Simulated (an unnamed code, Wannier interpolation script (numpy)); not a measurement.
# IrPt: Hall response at cheaper and tighter settings

Cheaper and tighter settings are run for IrPt. Which results move, and what do they cost?

Program: the unnamed code. Level of theory: PBE, plane waves, spinors with spin–orbit coupling; Wannier interpolation. Results are calculated unless marked as measured.

### Step 1. Starting point

Symmetry: R-3m, No. 166, trigonal system. Conventional cell: a = 2.785 Å, b = 2.785 Å, c = 13.499 Å, α = 90.00°, β = 90.00°, γ = 120.00°. Nearest to Ir lie 6 Pt at 2.77 Å and 6 Ir at 2.78 Å. Nearest to Pt lie 6 Ir at 2.77 Å and 6 Pt at 2.78 Å. Farther neighbours are not listed.

The cell is taken from the Materials Project. The cell comes from a database of computed structures and need not be a phase that has been made.

### Step 2. Self-consistent run, the unnamed code

A spin Hall current needs spin–orbit coupling here, so the states are spinors from the start. The run fixes the density and the energy scale for the windows of the Wannier step. A path through the zone is solved too, as a test for the model.

Contents of input.yaml:

```yaml
crystal:
  lattice:
    - [1.3924249017, 0.8039168918, 4.4996969227]
    - [-1.3924249017, 0.8039168918, 4.4996969227]
    - [0.0, -1.6078337837, 4.4996969227]
  atoms:
    - { symbol: Ir, position: [0.0, 0.0, 0.0] }
    - { symbol: Pt, position: [0.5, 0.5, 0.5] }
kpoints:
  mp_grid: { grid: [7, 7, 7] }
  band_path:
    path:
      - [0.0, 0.0, 0.0]
      - [0.5, 0.5, 0.5]
      - [0.8120536812, 0.1879463188, 0.5]
      - [0.5, -0.1879463188, 0.1879463188]
      - [0.5, 0.0, 0.0]
      - [0.0, 0.0, 0.0]
    npoints: 15
scf:
  occupations: { method: fermi_dirac, width: 0.05 }
  n_extra_bands: 19
  max_iter: 120
hamiltonian:
  xc: pbe
magnetization:
  noncollinear: true
  spin_orbit: true
output:
  write_bands: true
  eigenvalues: true
checkpoint:
  write: ck
```

Started as:

```bash
> dft run input.yaml --threads 4 --pin off --max-ram 9216MiB --backend cpu --events-out ev --progress --plain --runs-dir out
```

Numbers of over 12 decimals in the logs are rounded to 6 here.

What it wrote:

```text
[...]
k-point 0: bands = [... 31 lower, 22.3092, 22.4081, 22.4081, 22.9681, 22.9681, 23.8579, 23.8579, 24.4547, ... 15 higher]
  k-point 1: bands = [... 31 lower, 21.1902, 22.0067, 22.0067, 22.5511, 22.5511, 23.8687, 23.8687, 26.5014, ... 15 higher]
  k-point 2: bands = [... 31 lower, 21.5441, 22.2056, 22.2056, 23.2373, 23.2373, 23.5136, 23.5136, 27.9431, ... 15 higher]
  k-point 43: bands = [... 31 lower, 21.3689, 21.5769, 21.5769, 22.0840, 22.0840, 23.2894, 23.2894, 23.9205, ... 15 higher]
[key lines of the parts left out:]
SCF converged after 9 iterations
Magnetization: |M| = 0.0000 μB,  M = (+0.0000, +0.0000, +0.0000) μB
Free energy (F): -24524.685257 eV
Fermi energy:    23.669619 eV
```

Wall time 5.1 s (4 threads of AMD EPYC 9R14 (Zen 4), shared host); peak memory 0.57 GiB.

This step gave:

```yaml
fermi_energy: 23.67 eV
```

The run, held to time reversal, converged; its Fermi energy lies at 23.67 eV on this program's zero.

### Step 3. The Wannier set

Hall sums need up to millions of k-points, far too many to solve directly. Wannier functions carry the Hamiltonian from a coarse mesh to any point. States in the frozen window are kept exactly on the mesh, and the wide outer window gives the s and p orbitals states to project on.

Trial orbitals: Ir 6s, Ir 6p, Ir 5d, Pt 6s, Pt 6p and Pt 5d (36 spinor functions). The windows are counted from the Fermi energy of the run before: outer to 40.7 eV above it, frozen to 2.0 eV.

input.yaml, the sections that differ from step 2:

```yaml
kpoints:
  mp_grid: { grid: [7, 7, 7] }
checkpoint:
  read: ck
output:
  wannier:
    kmesh: [5, 5, 5]
    projections:
      - { species: Ir, l: s, shell: 6 }
      - { species: Ir, l: p, shell: 6 }
      - { species: Ir, l: d, shell: 5 }
      - { species: Pt, l: s, shell: 6 }
      - { species: Pt, l: p, shell: 6 }
      - { species: Pt, l: d, shell: 5 }
    seedname: w
    disentanglement: { window: [13.1, 64.37], frozen_window: [13.1, 25.67] }
# crystal, scf, hamiltonian, magnetization: as in step 2
```

What it wrote:

```text
[...]
Ir: the file doesn't list 6p, so it is added from the neutral free atom; the dataset's partial waves leave at most 2.8e-2 of an orbital's norm unspanned inside its sphere
Pt: the file doesn't list 6p, so it is added from the neutral free atom; the dataset's partial waves leave at most 1.5e-2 of an orbital's norm unspanned inside its sphere
[...]
k-point 0: bands = [... 31 lower, 22.3092, 22.4081, 22.4081, 22.9681, 22.9681, 23.8579, 23.8579, 24.4547, ... 15 higher]
  k-point 1: bands = [... 31 lower, 21.1903, 22.0067, 22.0067, 22.5511, 22.5511, 23.8687, 23.8687, 26.5014, ... 15 higher]
  k-point 2: bands = [... 31 lower, 21.5441, 22.2056, 22.2056, 23.2373, 23.2373, 23.5137, 23.5137, 27.9431, ... 15 higher]
  k-point 43: bands = [... 31 lower, 21.3690, 21.5769, 21.5769, 22.0840, 22.0840, 23.2894, 23.2894, 23.9205, ... 15 higher]
[key lines of the parts left out:]
SCF converged after 3 iterations
Magnetization: |M| = 0.0000 μB,  M = (+0.0000, +0.0000, +0.0000) μB
Free energy (F): -24524.685257 eV
Fermi energy:    23.669612 eV
```

Run time: 16 s. Hardware: 4 threads; peak memory 1 GiB.

The run wrote the overlaps, projections and energies for the next step.

### Step 4. Sums over the zone

The spin Berry curvature peaks sharply where spin–orbit coupling splits states near the Fermi energy, so the sum is repeated on finer meshes, and a temperature smooths the occupation step.

A script picks the subspace from the projections, lowers the spread by a short descent, and takes spin and orbital operators from the orthonormalised projections. Pairs of states closer than 0.02 eV are damped in the spin and orbital sums (the key broadening serves the optics alone). Meshes are rounded to multiples of the Wannier mesh, and the results are averaged over the point group, which imposes its zeros and equalities. The tops of the windows are set anew from the energies on the Wannier mesh. 

Contents of berry.in:

```
seed = w
model = projections
fermi_energy = 23.66962
temperature = 300
threads = 4
electrons = 19
meshes = 15 15 15  35 35 35  55 55 55
reduce_mesh = true
outer_window = 13.1 63.54
frozen_window = 13.1 25.67
subspace_iterations = 15
spread_steps = 150
start = atomic
broadening = 0.05
bands_file = bands.tsv
path = 0 0 0  0.5 0.5 0.5  0.81205368 0.18794632 0.5  0.5 -0.18794632 0.18794632  0.5 -0 -0  0 0 0
check_window = 1.5
```

Started as:

```bash
> python berry.py berry.in
```

What it wrote:

```text
Wannier interpolation of Berry-phase quantities

 bands 88, functions 36, k-points 125 (5 5 5), neighbours 8
 states in the outer window: 64 to 70; frozen: 20 to 24
 subspace: Omega_I = 29.4140 A^2 after 15 iterations; least singular value of the projections 7.45e-02; spread descent 63 steps; share on the trial orbitals 0.9904
 total spread 47.6989 A^2
   n      centre (A)                     spread (A^2)
   1    0.0000    0.0000    0.0000     1.5361
   2    0.0000    0.0000    0.0000     1.5361
   3    0.0000    0.0000    0.0000     2.1345
   4    0.0000    0.0000    0.0000     2.1345
   5    0.0000    0.0000    0.0000     2.0736
   6    0.0000    0.0000    0.0000     2.0736
[...]
sums are averaged over 24 operations of the point group (12 with time reversal)
 Fermi level of the model for 19 electrons at 300 K: 23.6833 eV (+14 meV from the typed one)

 bands on the path within 1.5 eV of the Fermi level: miss against the run's own, r.m.s. 9.6 meV, largest 60 meV (812 levels)
 model ready after 16 s

 anomalous Hall conductivity at the Fermi level (S/cm)
   mesh            T = 0: yz          zx          xy    |  T: yz          zx          xy       seconds   points summed
   15   15   15          0.0         0.0         0.0  |         0.0         0.0         0.0       2.1      3375
   35   35   35          0.0         0.0         0.0  |         0.0         0.0         0.0       3.1      5500
   55   55   55          0.0         0.0         0.0  |         0.0         0.0         0.0      10.3     18250
 mesh 15 15 15: spin Hall z:xy x:yz y:zx     750.7    1402.5    1077.6; orbital    2885.8    3353.1    3737.1; Nernst   0.000   0.000   0.000
 mesh 35 35 35: spin Hall z:xy x:yz y:zx     768.1    1301.9    1017.5; orbital    2795.0    3313.0    3817.1; Nernst   0.000   0.000   0.000
 mesh 55 55 55: spin Hall z:xy x:yz y:zx     776.0    1302.4    1032.2; orbital    2772.2    3322.2    3810.7; Nernst   0.000   0.000   0.000
 largest part removed by the averaging on the shifted mesh 15 15 15 (noise of model and mesh): ahc 0, shc 62, ohc 145

 at the Fermi level, T = 300 K: states below 19.003, density of states 2.723 /eV a cell
[...]
plasma energies xx yy zz (eV):    7.290    7.290    7.338
[...]
spin Hall conductivity ((hbar/e) S/cm); rows current, columns field
   x        -4.2        0.0        0.0
             0.0        4.2     1302.4
             0.0    -1032.2        0.0
   y         0.0        4.2    -1302.4
             4.2        0.0        0.0
          1032.2        0.0        0.0
   z         0.0      776.0        0.0
          -776.0        0.0        0.0
             0.0        0.0        0.0
 orbital (atom-centred) Hall conductivity ((hbar/e) S/cm); rows current, columns field
   x        19.4        0.0        0.0
             0.0      -19.4     3322.2
             0.0    -3810.7        0.0
   y         0.0      -19.4    -3322.2
           -19.4        0.0        0.0
          3810.7        0.0        0.0
   z         0.0     2772.2        0.0
         -2772.2        0.0        0.0
             0.0        0.0        0.0
[...]
done after 32 s
```

Elapsed: 32 s, on 4 threads; peak memory 0.63 GiB; 82 s of CPU time.

The model follows the run's bands within 1.5 eV of the Fermi energy to 9.6 meV r.m.s. and 60 meV at worst, inside the 50 and 400 meV that were set as limits.

On the meshes from coarse to fine the spin Hall component z:xy at 300 K reads 751, 768 and 776 (hbar/e) S/cm. The last step changes it by about 1 %, so at the Fermi energy the sum has settled for this model.

T = 300 K, mesh [55, 55, 55]. The spin Hall conductivity by shift of the Fermi energy, zero at the neutral filling; values in (hbar/e) S/cm:

| shift of the Fermi energy (eV) | z:xy | x:yz | y:zx |
| --- | --- | --- | --- |
| -1.50 | -443 | -268 | -351 |
| -1.40 | -363 | -368 | -374 |
| -1.30 | -127 | -370 | -336 |
| -1.20 | -8.6 | -321 | -284 |
| -1.10 | 50.7 | -263 | -209 |
| -1.00 | 150 | -225 | -146 |
| -0.90 | 233 | -177 | -70.9 |
| -0.80 | 358 | -129 | -0.3 |
| -0.65 | 555 | -47.6 | 92.9 |
| -0.55 | 684 | -1.3 | 123 |
| -0.45 | 815 | 88.4 | 175 |
| -0.35 | 944 | 239 | 286 |
| -0.25 | 867 | 503 | 472 |
| -0.15 | 641 | 807 | 678 |
| -0.05 | 693 | 1141 | 915 |
| 0.00 | 776 | 1302 | 1032 |
| 0.05 | 865 | 1438 | 1123 |
| 0.15 | 1069 | 1708 | 1293 |
| 0.25 | 1309 | 1936 | 1509 |
| 0.35 | 1540 | 2108 | 1716 |
| 0.45 | 1732 | 2196 | 1893 |
| 0.55 | 1806 | 2156 | 1923 |
| 0.65 | 1834 | 2051 | 1871 |
| 0.80 | 1811 | 1904 | 1724 |
| 0.90 | 1747 | 1844 | 1588 |
| 1.00 | 1677 | 1873 | 1547 |
| 1.10 | 1574 | 1844 | 1504 |
| 1.20 | 1477 | 1680 | 1395 |
| 1.30 | 1334 | 1451 | 1273 |
| 1.40 | 1215 | 1244 | 1124 |
| 1.50 | 1059 | 1095 | 1008 |

### Step 5. The state with spin–orbit coupling, the unnamed code

The chain is run anew with the self-consistent mesh, the Wannier mesh and the top of the frozen window raised together, so their effects aren't told apart.

input.yaml, the sections that differ from step 3:

```yaml
kpoints:
  mp_grid: { grid: [9, 9, 9] }
  band_path:
    path:
      - [0.0, 0.0, 0.0]
      - [0.5, 0.5, 0.5]
      - [0.8120536812, 0.1879463188, 0.5]
      - [0.5, -0.1879463188, 0.1879463188]
      - [0.5, 0.0, 0.0]
      - [0.0, 0.0, 0.0]
    npoints: 15
output:
  write_bands: true
  eigenvalues: true
checkpoint:
  write: ck
# crystal, scf, hamiltonian, magnetization: as in step 3
```

Started as:

```bash
> dft run input.yaml --threads 4 --pin off --max-ram 9216MiB --backend cpu --events-out ev --progress --plain --runs-dir out
```

What it wrote:

```text
[...]
Crystal: 2 atoms, lattice volume = 30.222 Å³
Basis set: ecut = 420 eV, 603 PW (Γ), FFT grids on a1−a3, a2−a3, a3
Bands: 54, of which v1, the nominal top of the filled ones, is band 35 counted from 1 (34 counted from 0)
Symmetry: 12 space group operations + 12 with time reversal
[...]
k-points: 85 of 729
[...]
k-point 0: bands = [... 31 lower, 22.3056, 22.4057, 22.4057, 22.9730, 22.9730, 23.8660, 23.8660, 24.4634, ... 15 higher]
  k-point 1: bands = [... 31 lower, 21.5591, 22.1507, 22.1507, 22.4736, 22.4736, 23.9709, 23.9709, 25.9133, ... 15 higher]
  k-point 2: bands = [... 31 lower, 21.0751, 21.8076, 21.8076, 22.8973, 22.8973, 23.5906, 23.5906, 27.5918, ... 15 higher]
  k-point 84: bands = [... 31 lower, 21.3044, 21.6008, 21.6008, 22.0403, 22.0403, 23.1814, 23.1814, 23.6526, ... 15 higher]
[key lines of the parts left out:]
SCF converged after 9 iterations
Magnetization: |M| = 0.0000 μB,  M = (+0.0000, +0.0000, +0.0000) μB
Free energy (F): -24524.661520 eV
Fermi energy:    23.672283 eV
```

The job ended after 5.4 s (4 threads; peak memory 0.63 GiB; 20 s of CPU time).

Numbers from this step:

| Quantity | Value |
| --- | --- |
| Fermi energy | 23.67 eV |

The run, held to time reversal, converged; its Fermi energy lies at 23.67 eV on this program's zero.

Against the run before, the free energy moves by 12 meV an atom.

### Step 6. The Wannier set

The Wannier step is made anew for this run.

Trial orbitals: Ir 6s, Ir 6p, Ir 5d, Pt 6s, Pt 6p and Pt 5d (36 spinor functions). The windows are counted from the Fermi energy of the run before: outer to 40.7 eV above it, frozen to 3.0 eV.

input.yaml, the sections that differ from step 5:

```yaml
kpoints:
  mp_grid: { grid: [9, 9, 9] }
checkpoint:
  read: ck
output:
  wannier:
    kmesh: [6, 6, 6]
    projections:
      - { species: Ir, l: s, shell: 6 }
      - { species: Ir, l: p, shell: 6 }
      - { species: Ir, l: d, shell: 5 }
      - { species: Pt, l: s, shell: 6 }
      - { species: Pt, l: p, shell: 6 }
      - { species: Pt, l: d, shell: 5 }
    seedname: w
    disentanglement: { window: [13.1, 64.38], frozen_window: [13.1, 26.67] }
# crystal, scf, hamiltonian, magnetization: as in step 5
```

What it wrote:

```text
[...]
Crystal: 2 atoms, lattice volume = 30.222 Å³
Basis set: ecut = 420 eV, 603 PW (Γ), FFT grids on a1−a3, a2−a3, a3
Bands: 54, of which v1, the nominal top of the filled ones, is band 35 counted from 1 (34 counted from 0)
Symmetry: 12 space group operations + 12 with time reversal
[...]
k-points: 85 of 729
[...]
k-point 0: bands = [... 31 lower, 22.3056, 22.4057, 22.4057, 22.9730, 22.9730, 23.8660, 23.8660, 24.4634, ... 15 higher]
  k-point 1: bands = [... 31 lower, 21.5591, 22.1507, 22.1507, 22.4736, 22.4736, 23.9709, 23.9709, 25.9133, ... 15 higher]
  k-point 2: bands = [... 31 lower, 21.0751, 21.8076, 21.8076, 22.8973, 22.8973, 23.5906, 23.5906, 27.5918, ... 15 higher]
  k-point 84: bands = [... 31 lower, 21.3044, 21.6008, 21.6008, 22.0403, 22.0403, 23.1814, 23.1814, 23.6526, ... 15 higher]
[key lines of the parts left out:]
SCF converged after 3 iterations
Magnetization: |M| = 0.0000 μB,  M = (+0.0000, +0.0000, +0.0000) μB
Free energy (F): -24524.661520 eV
Fermi energy:    23.672286 eV
```

It took 26 s on 4 threads; peak memory 1.5 GiB.

The run wrote the overlaps, projections and energies for the next step.

### Step 7. Interpolation on dense meshes

The script again builds its own model from the overlaps and sums it.

Contents of berry.in:

```
seed = w
model = projections
fermi_energy = 23.67228
temperature = 300
threads = 4
electrons = 19
meshes = 18 18 18  36 36 36  54 54 54
reduce_mesh = true
outer_window = 13.1 63.83
frozen_window = 13.1 26.67
subspace_iterations = 15
spread_steps = 150
start = atomic
broadening = 0.05
bands_file = bands.tsv
path = 0 0 0  0.5 0.5 0.5  0.81205368 0.18794632 0.5  0.5 -0.18794632 0.18794632  0.5 -0 -0  0 0 0
check_window = 1.5
```

Started as:

```bash
> python berry.py berry.in
```

What it wrote:

```text
Wannier interpolation of Berry-phase quantities

 bands 88, functions 36, k-points 216 (6 6 6), neighbours 8
 states in the outer window: 64 to 70; frozen: 20 to 24
 subspace: Omega_I = 30.3013 A^2 after 15 iterations; least singular value of the projections 7.17e-02; spread descent 150 steps; share on the trial orbitals 0.9916
 total spread 39.3792 A^2
   n      centre (A)                     spread (A^2)
   1    0.1270    0.6583   -0.1540     1.1840
   2   -0.6495    0.1615    0.1490     1.1728
   3    0.0538    0.1152    0.6950     1.2881
   4   -0.0599   -0.0615   -0.7428     1.3034
   5   -0.7225    0.0816   -0.0343     1.2651
   6    0.6650    0.1276    0.1352     1.2167
[...]
sums are averaged over 24 operations of the point group (12 with time reversal)
 Fermi level of the model for 19 electrons at 300 K: 23.6853 eV (+13 meV from the typed one)

 bands on the path within 1.5 eV of the Fermi level: miss against the run's own, r.m.s. 3.6 meV, largest 17 meV (812 levels)
 model ready after 55 s

 anomalous Hall conductivity at the Fermi level (S/cm)
   mesh            T = 0: yz          zx          xy    |  T: yz          zx          xy       seconds   points summed
   18   18   18          0.0         0.0         0.0  |         0.0         0.0         0.0       3.2      5832
   36   36   36          0.0         0.0         0.0  |         0.0         0.0         0.0       4.2      6912
   54   54   54          0.0         0.0         0.0  |         0.0         0.0         0.0      10.6     18360
 mesh 18 18 18: spin Hall z:xy x:yz y:zx     790.1    1304.4    1041.2; orbital    2631.3    3292.7    3784.7; Nernst   0.000   0.000   0.000
 mesh 36 36 36: spin Hall z:xy x:yz y:zx     748.2    1255.1    1011.0; orbital    2652.3    3312.5    3760.8; Nernst   0.000   0.000   0.000
 mesh 54 54 54: spin Hall z:xy x:yz y:zx     751.7    1242.8     991.3; orbital    2658.6    3314.5    3786.5; Nernst   0.000   0.000   0.000
 largest part removed by the averaging on the shifted mesh 18 18 18 (noise of model and mesh): ahc 9, shc 36, ohc 73

 at the Fermi level, T = 300 K: states below 18.998, density of states 2.677 /eV a cell
[...]
plasma energies xx yy zz (eV):    7.116    7.116    7.342
[...]
spin Hall conductivity ((hbar/e) S/cm); rows current, columns field
   x       -11.7        0.0        0.0
             0.0       11.7     1242.8
             0.0     -991.3        0.0
   y         0.0       11.7    -1242.8
            11.7        0.0        0.0
           991.3        0.0        0.0
   z         0.0      751.7        0.0
          -751.7        0.0        0.0
             0.0        0.0        0.0
 orbital (atom-centred) Hall conductivity ((hbar/e) S/cm); rows current, columns field
   x       -34.9        0.0        0.0
             0.0       34.9     3314.5
             0.0    -3786.5        0.0
   y         0.0       34.9    -3314.5
            34.9        0.0        0.0
          3786.5        0.0        0.0
   z         0.0     2658.6        0.0
         -2658.6        0.0        0.0
             0.0        0.0        0.0
[...]
done after 73 s
```

It took 74 s on 4 threads; peak memory 1 GiB; 2.2 min of CPU time.

The model follows the run's bands within 1.5 eV of the Fermi energy to 3.6 meV r.m.s. and 17 meV at worst, inside the 50 and 400 meV that were set as limits.

On the meshes from coarse to fine the spin Hall component z:xy at 300 K reads 790, 748 and 752 (hbar/e) S/cm. The last step changes it by under 1 %, so at the Fermi energy the sum has settled for this model.

### Step 8. The state with spin–orbit coupling, the unnamed code

The chain is run anew with the self-consistent mesh, the Wannier mesh and the top of the frozen window raised together, so their effects aren't told apart.

input.yaml, the sections that differ from step 6:

```yaml
kpoints:
  mp_grid: { grid: [11, 11, 11] }
  band_path:
    path:
      - [0.0, 0.0, 0.0]
      - [0.5, 0.5, 0.5]
      - [0.8120536812, 0.1879463188, 0.5]
      - [0.5, -0.1879463188, 0.1879463188]
      - [0.5, 0.0, 0.0]
      - [0.0, 0.0, 0.0]
    npoints: 15
output:
  write_bands: true
  eigenvalues: true
checkpoint:
  write: ck
# crystal, scf, hamiltonian, magnetization: as in step 6
```

Started as:

```bash
> dft run input.yaml --threads 4 --pin off --max-ram 9216MiB --backend cpu --events-out ev --progress --plain --runs-dir out
```

What it wrote:

```text
[...]
Crystal: 2 atoms, lattice volume = 30.222 Å³
Basis set: ecut = 420 eV, 603 PW (Γ), FFT grids on a1−a3, a2−a3, a3
Bands: 54, of which v1, the nominal top of the filled ones, is band 35 counted from 1 (34 counted from 0)
Symmetry: 12 space group operations + 12 with time reversal
[...]
k-points: 146 of 1331
[...]
k-point 0: bands = [... 31 lower, 22.3057, 22.4046, 22.4046, 22.9750, 22.9750, 23.8664, 23.8664, 24.4641, ... 15 higher]
  k-point 1: bands = [... 31 lower, 21.8175, 22.2405, 22.2405, 22.4419, 22.4419, 24.0165, 24.0165, 25.5302, ... 15 higher]
  k-point 2: bands = [... 31 lower, 20.9650, 21.8515, 21.8515, 22.6883, 22.6883, 23.7389, 23.7389, 27.1422, ... 15 higher]
  k-point 145: bands = [... 31 lower, 21.2520, 21.6352, 21.6352, 22.0453, 22.0453, 23.0905, 23.0905, 23.5114, ... 15 higher]
[key lines of the parts left out:]
SCF converged after 9 iterations
Magnetization: |M| = 0.0000 μB,  M = (+0.0000, +0.0000, +0.0000) μB
Free energy (F): -24524.665700 eV
Fermi energy:    23.690347 eV
```

Wall time 7.5 s (4 threads); peak memory 0.75 GiB.

Read from the output:

```yaml
fermi_energy: 23.69 eV
```

The run, held to time reversal, converged; its Fermi energy lies at 23.69 eV on this program's zero.

Against the run before, the free energy moves by -2.1 meV an atom.

[end of part 1 of 2]

[Logs and program files are shortened in this print: banners, set-up blocks, solver, clock and traceback lines can be left out without a mark of their own.]

[Logs are printed without paths, hosts, clocks, repeated set-up lines and the standing remarks that a program may print on its own settings, such as how far it seeks lower states.]

[Hosts, paths, dates, database ids (printed as entryN), source tags and the programs' standing remarks are cut or masked in the printed files.]

[Where a cell is said to come from a database of computed structures, the database is the Materials Project.]

[Lattice constants of own cells that a recipe calls measured were typed without a cited source.]
